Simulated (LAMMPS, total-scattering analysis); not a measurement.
**95SiO2-5NiO (mol %): S(Q) and G(r) from molecular dynamics**

The model: classical molecular dynamics (LAMMPS) with the Morse and Coulomb pair potential with partial charges (Pedone, Malavasi, Menziani, Cormack and Segre, J. Phys. Chem. B 110, 11780 (2006)); 599 atoms; 599 atoms placed at random at 2.29 g/cm^3, melted at 3500 K for 8 ps, cooled at 200 K/ps. Composition: Si 32.2, Ni 1.7, O 66.1 atom %. Production: 20 frames 0.4 ps apart at 300 K, zero pressure.

S(Q) is the Faber–Ziman total, Σ ci cj fi fj (Sij − 1)/⟨f⟩² + 1. Below 4 Å⁻¹ the partials are summed on the cell's own reciprocal vectors (from 0.31 Å⁻¹) and folded with a Gaussian of σ = 0.07 Å⁻¹; above it they are transforms of g(r) out to 10.2 Å, tapered over the last 40 %. X-rays take neutral-atom form factors, neutrons coherent lengths (Si 4.15071, Ni 10.3, O 5.8037 fm). G(r) = 4πrρ₀[g(r) − 1] carries the resolution of a Lorch-windowed transform up to 30 Å⁻¹. The patterns are simulated, not measured. The potential has fixed partial charges and no three-body term, so angles and changes of cation coordination with composition are its weak points, and some glasses come out too dense.

Q: What density, peaks of S(Q) and neighbour shells come out?

Density 2.384 g/cm³, ρ₀ = 0.0697 Å⁻³. Mean square displacements over the run: Si 0.04, Ni 0.16, O 0.06 Å²; the sample is rigid on the time of the run.

Maxima of S(Q), Q in Å⁻¹ (height): X-ray: 1.68 (1.55), 4.92 (1.48), 6.49 (0.93), 8.45 (1.20), 12.53 (1.16), 16.64 (1.07); neutron: 1.57 (1.28), 2.86 (1.11), 3.65 (0.88), 5.19 (1.56), 7.94 (1.21), 12.56 (1.16). Weak or low-Q maxima rest on few vectors and may or may not be a real pre-peak: neutron 0.49 (0.38).

| Q (Å⁻¹) | X-ray | neutron |
| --- | --- | --- |
| 0.60 | 0.19 | 0.23 |
| 0.90 | 0.26 | 0.30 |
| 1.20 | 0.59 | 0.57 |
| 1.50 | 1.40 | 1.18 |
| 1.80 | 1.32 | 1.05 |
| 2.10 | 0.94 | 0.66 |
| 2.40 | 0.64 | 0.41 |
| 2.70 | 0.51 | 0.85 |
| 3.00 | 0.55 | 0.99 |
| 3.30 | 0.68 | 0.89 |
| 3.60 | 0.79 | 0.86 |
| 3.90 | 0.83 | 0.77 |
| 4.20 | 1.09 | 0.85 |
| 4.50 | 1.32 | 0.98 |
| 4.80 | 1.46 | 1.25 |
| 5.10 | 1.43 | 1.54 |
| 5.40 | 1.13 | 1.44 |
| 5.70 | 0.88 | 1.08 |
| 6.00 | 0.85 | 0.85 |
| 6.30 | 0.91 | 0.75 |
| 6.60 | 0.92 | 0.73 |
| 6.90 | 0.82 | 0.72 |
| 7.20 | 0.73 | 0.81 |
| 7.50 | 0.82 | 1.02 |
| 7.80 | 1.02 | 1.19 |
| 8.10 | 1.16 | 1.19 |
| 8.40 | 1.20 | 1.10 |
| 8.70 | 1.18 | 1.03 |
| 9.00 | 1.12 | 1.01 |
| 9.30 | 1.05 | 1.01 |
| 9.60 | 0.98 | 1.02 |
| 9.90 | 0.95 | 1.03 |
| 10.20 | 0.95 | 1.02 |
| 10.50 | 0.94 | 0.97 |
| 10.80 | 0.91 | 0.91 |
| 11.10 | 0.88 | 0.86 |
| 11.40 | 0.88 | 0.86 |
| 11.70 | 0.94 | 0.93 |
| 12.00 | 1.05 | 1.04 |

Maxima of G(r), r in Å (Å⁻²): X-ray: 1.61 (6.39), 2.61 (0.05), 3.12 (1.46), 4.15 (1.33), 5.01 (0.35); neutron: 1.61 (4.96), 2.62 (3.60), 4.16 (0.91), 5.01 (0.93).

```
 pair  first peak (Å)  g there  first minimum (Å)  g there                    neighbours  X-ray weight (f = Z)  neutron weight
 Si–O            1.61     19.9               2.06     0.01    4.0 O per Si, 1.9 Si per O                  0.45            0.36
 Ni–O            1.97      5.0               2.72     0.31    4.2 O per Ni, 0.1 Ni per O                  0.05            0.05
  O–O            2.61      5.8               3.04     0.49                           6.3                  0.27            0.52
Si–Si            3.13      5.3               3.52     0.05                           3.9                  0.19            0.06
Si–Ni            3.33      3.5               4.02     0.66  0.3 Ni per Si, 6.4 Si per Ni                  0.04            0.02
```

Bonded neighbours (only these pairs count: cutoffs Si–O 2.06 Å, Ni–O 2.72 Å): Si: 3 0.6 %, 4 99 %; Ni: 3 5.0 %, 4 75 %, 5 15 %, 6 5.0 %; O: 2 94 %, 3 5.5 %. For Ni–O g doesn't fall to zero at the cutoff, so those shares hang on where it is put. Bridging oxygens per network former of four or fewer bonds: Si: Q2 1.0 %, Q3 10 %, Q4 88 %. Oxygen by network formers bound (Si, B, P, Ge and Al count): one 5.8 %, two 94 %. O–Si–O peak at 110°, Si–O–Si peak at 152° and O–Ni–O peak at 94°. These counts come from 4 frames.

Unlike atoms are nearest: the pair functions peak at 1.61 Å (Si–O) and 2.61 Å (O–O). The ratio of these peaks, 1.62 (±0.04), compares with 1.73 for a triangle, 1.63 for a tetrahedron and 1.41 for an octahedron, and Si has 4.0 anions. The weights that differ most between the probes (X-ray, neutron): O–O 0.27 and 0.52, Si–Si 0.19 and 0.06 and Si–O 0.45 and 0.36. At 2.86 Å⁻¹ neutrons show a peak (1.11) where X-rays give 0.49: term by term, w(S − 1) with f = Z as a rough X-ray weight: O–O +1.07 against +0.55, Si–O -1.06 against -1.34 and Si–Si +0.10 against +0.32 (neutron against X-ray).

The first neutron maximum, at 1.57 Å⁻¹, has Q r₁ = 2.5 with the shortest distance r₁, far below the 7.7 of dense packing: it marks order on a period of 2π/Q = 4.0 Å, beyond the first neighbours.

The run (LAMMPS, dynamics of 19631 steps in all, Si193Ni10O396, 599 atoms) took 49 s on 1 thread of Intel Xeon 6975P-C (Granite Rapids), shared host.

[Logs are printed without paths, hosts, clocks, repeated set-up lines and the standing remarks that a program may print on its own settings, such as how far it seeks lower states.]
